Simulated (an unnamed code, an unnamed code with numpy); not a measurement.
# Ta2O5: deformation potentials from strained cells, part 2 of 2

Aim: how do the band edges of Ta2O5 move and split under small strains? The cell was relaxed beforehand at this level; its volume lies 2.4 % under that of the starting entry.

unnamed code; DFT PBEsol, scalar-relativistic, plane waves, PAW; PAW set soft_1.

So far. Step 5 (Strained cell: uniform, -0.5 %): The pressure is 2.57 GPa.

## Step 9: Strained cell: along z, -0.5 %

The opposite sign, so that central differences cancel the even orders.

The cell differs from the one that the last finished run ended in (a 6.074 → 6.036 Å, b 6.074 → 6.036 Å, c 6.074 → 6.036 Å, α 128.9 → 128.5°, β 128.9 → 128.5°, γ 75.2 → 75.8°).

input.yaml reads:

```yaml
crystal:
  lattice:
    - [-2.6205197899, 2.6205197899, 4.7644058501]
    - [2.6205197899, -2.6205197899, 4.7644058501]
    - [2.6205197899, 2.6205197899, -4.7644058501]
  atoms:
    - { symbol: Ta, position: [0.1967549883, 0.1967549883, 0.0] }
    - { symbol: Ta, position: [0.8032450117, 0.8032450117, 0.0] }
    - { symbol: O, position: [0.0, 0.0, 0.0] }
    - { symbol: O, position: [0.5, 0.0, 0.0] }
    - { symbol: O, position: [0.0, 0.5, 0.0] }
    - { symbol: O, position: [0.0, 0.0, 0.5] }
    - { symbol: O, position: [0.5, 0.5, 0.5] }
kpoints:
  mp_grid: { grid: [6, 6, 6] }
hamiltonian:
  xc: pbesol
  pseudopotentials: { kind: paw, paw: { folder: soft_1 }, xc_functional: pbe }
scf:
  occupations: { method: gaussian, width: 0.01 }
  n_extra_bands: 8
output:
  forces: true
  stress: true
  eigenvalues: true
  eigenstates:
    kpoints: [[0.0, 0.0, 0.0], [0.5, 0.5, 0.0], [0.0, 0.0, 0.5], [0.0, 0.0, 0.0]]
  write_potential: true
  volumetric_format: npy
basis:
  ecutwfc: 600.0
relax:
  adjacent_minimum: "off"
  f_tol: 0.002
  max_steps: 30
```

Run with:

```
dft run input.yaml --threads 8 --pin off --max-ram 16384MiB --backend cpu --events-out ev --progress --plain --runs-dir out
```

Numbers of over 12 decimals in the logs are rounded to 6 here.

The program printed:

```text
[...]
Crystal: 7 atoms, lattice volume = 130.871 Å³
Basis set: ecut = 600 eV, 4379 PW (Γ), exchange–correlation on 100×100×100 points (8 copies of the dense FFT grid, shifted against one another)
Bands: 36, of which v1, the nominal top of the filled ones, is band 28 counted from 1 (27 counted from 0)
Symmetry: 16 space group operations
[...]
F+E_penalty+E_count = -22425.45124847 eV   max|allowed force component| = 1.418e-3 eV/Å
  atoms:
    - { symbol: Ta, position: [0.197247, 0.197247, 0] }
    - { symbol: Ta, position: [0.802753, 0.802753, 0] }
    - { symbol: O, position: [0, 0, 0] }
    - { symbol: O, position: [0.5, 0.0, 0.0] }
    - { symbol: O, position: [0.0, 0.5, 0.0] }
    - { symbol: O, position: [0.0, 0.0, 0.5] }
    - { symbol: O, position: [0.5, 0.5, 0.5] }
[key lines of the parts left out:]
SCF converged after 2 iterations
Free energy (F): -22425.451248 eV
Fermi energy:    5.146169 eV
P = ⅓ Tr σ = 0.6731 GPa (6.731 kbar)
```

Wall time 8.2 s (8 threads of Arm Neoverse V1, shared host); peak memory 0.83 GiB.

From the run's Fermi level; bands 1 to 28 are filled. Levels at the listed points:

```csv
k1,k2,k3,band 26 (eV),band 27 (eV),band 28 (eV),band 29 (eV),band 30 (eV),band 31 (eV)
0,0,0,-2.022,-2.022,-0.8344,0.8344,1.147,1.147
0.5,0.5,0,-3.073,-3.018,-2.885,1.193,3.109,3.158
0,0,0.5,-3.073,-3.018,-2.885,1.193,3.109,3.158
0,0,0,-2.022,-2.022,-0.8344,0.8344,1.147,1.147
```

## Step 10: Deformation potentials

Levels of different cells share no zero. Differences between bands need none; single edges are taken against the potential at the nuclei and a deep semicore band.

This step: DFT PBEsol, scalar-relativistic, plane waves, PAW; PAW set soft_1 (unnamed code with numpy post-processing).

This step gave:

| Property | Result |
| --- | --- |
| modulus for uniform scaling (Voigt) | 165.5 GPa |
| conduction volume potential | 3.466 eV, from the deepest semicore band |
| valence volume potential | 4.955 eV, from the deepest semicore band |
| longitudinal constants | 284.2, 284.2, 166.6 GPa, along x, y and z of the run's Cartesian frame, ions relaxed |
| effective acoustic potentials | 3.3, 5.13 eV, electrons and holes, as the scattering model takes them: the volume part, with a shear part where a uniaxial potential or b and d were obtained; below cubic symmetry the r.m.s. over the strain directions that were run, each counted once |
| bulk modulus | 150 GPa |
| volume deformation potential of the gap | -1.489 eV, dE_gap/dlnV |
| pressure coefficient of the gap | 17.8 meV/GPa |

Central differences at +-0.005; hydro per unit volume strain; mean over a degenerate set; potential at the nuclei: smooth potential under a Gaussian of 0.2 Å, mean over atoms; neither reference gives absolute potentials. Deformation, by row:

```csv
strain,band,point,kx (Å⁻¹),ky (Å⁻¹),kz (Å⁻¹),"dE/d(strain), from the electrostatic potential at the nuclei (eV)",the same from the deepest semicore band (eV),lowest branch less the mean (eV),highest branch less the mean (eV)
hydro,conduction,Γ,0,0,0,0.003,3.466,-,-
hydro,conduction,X,0.599,-0.599,0,-1.108,2.354,-,-
hydro,valence,Γ,0,0,0,1.492,4.955,-,-
xx,conduction,Γ,0,0,0,0.541,4.362,-,-
xx,conduction,X,0.599,-0.599,0,-1.998,1.822,-,-
xx,valence,Γ,0,0,0,0.834,4.654,-,-
zz,conduction,Γ,0,0,0,-1.085,1.675,-,-
zz,conduction,X,0.599,-0.599,0,0.665,3.425,-,-
zz,valence,Γ,0,0,0,2.808,5.569,-,-
```

One per cent more volume, by uniform scaling, moves the gap of 1.65 eV by -15 meV.

## Step 11: Summary of results

| Property | Result |
| --- | --- |
| modulus for uniform scaling (Voigt) | 165.5 GPa |
| conduction volume potential | 3.466 eV, from the deepest semicore band |
| valence volume potential | 4.955 eV, from the deepest semicore band |
| longitudinal constants | 284.2, 284.2, 166.6 GPa, along x, y and z of the run's Cartesian frame, ions relaxed |
| effective acoustic potentials | 3.3, 5.13 eV, electrons and holes, as the scattering model takes them: the volume part, with a shear part where a uniaxial potential or b and d were obtained; below cubic symmetry the r.m.s. over the strain directions that were run, each counted once |
| bulk modulus | 150 GPa |
| volume deformation potential of the gap | -1.489 eV, dE_gap/dlnV |
| pressure coefficient of the gap | 17.8 meV/GPa |

What this shows: The gap changes by -1.49 eV per unit of uniform volume strain, and by 18 meV per GPa of hydrostatic pressure. Uniform shrinking of the cell opens the gap. Pressure strains the axes unevenly, so the pressure coefficient follows from the strain along each axis and is not the volume potential over the bulk modulus. Differences between bands need no reference. Shifts of a single edge depend on the reference, and neither one used here is absolute. Spin–orbit coupling is left out, which can shift and split bands of the heavier elements. A zone-centre mode is imaginary: this structure is unstable and would distort. The PAW files were made for PBE, whichever functional acts on the valence electrons. Below cubic symmetry pressure strains the axes unequally, so the pressure coefficient is built from the potentials along the axes and differs from −a/B.

[Launcher and loader lines and one remark on files are left out of these logs.]

[Logs are printed without paths, hosts, clocks, repeated set-up lines and the standing remarks that a program may print on its own settings, such as how far it seeks lower states.]

[Hosts, paths, dates, database ids (printed as entryN), source tags and the programs' standing remarks are cut or masked in the printed files.]
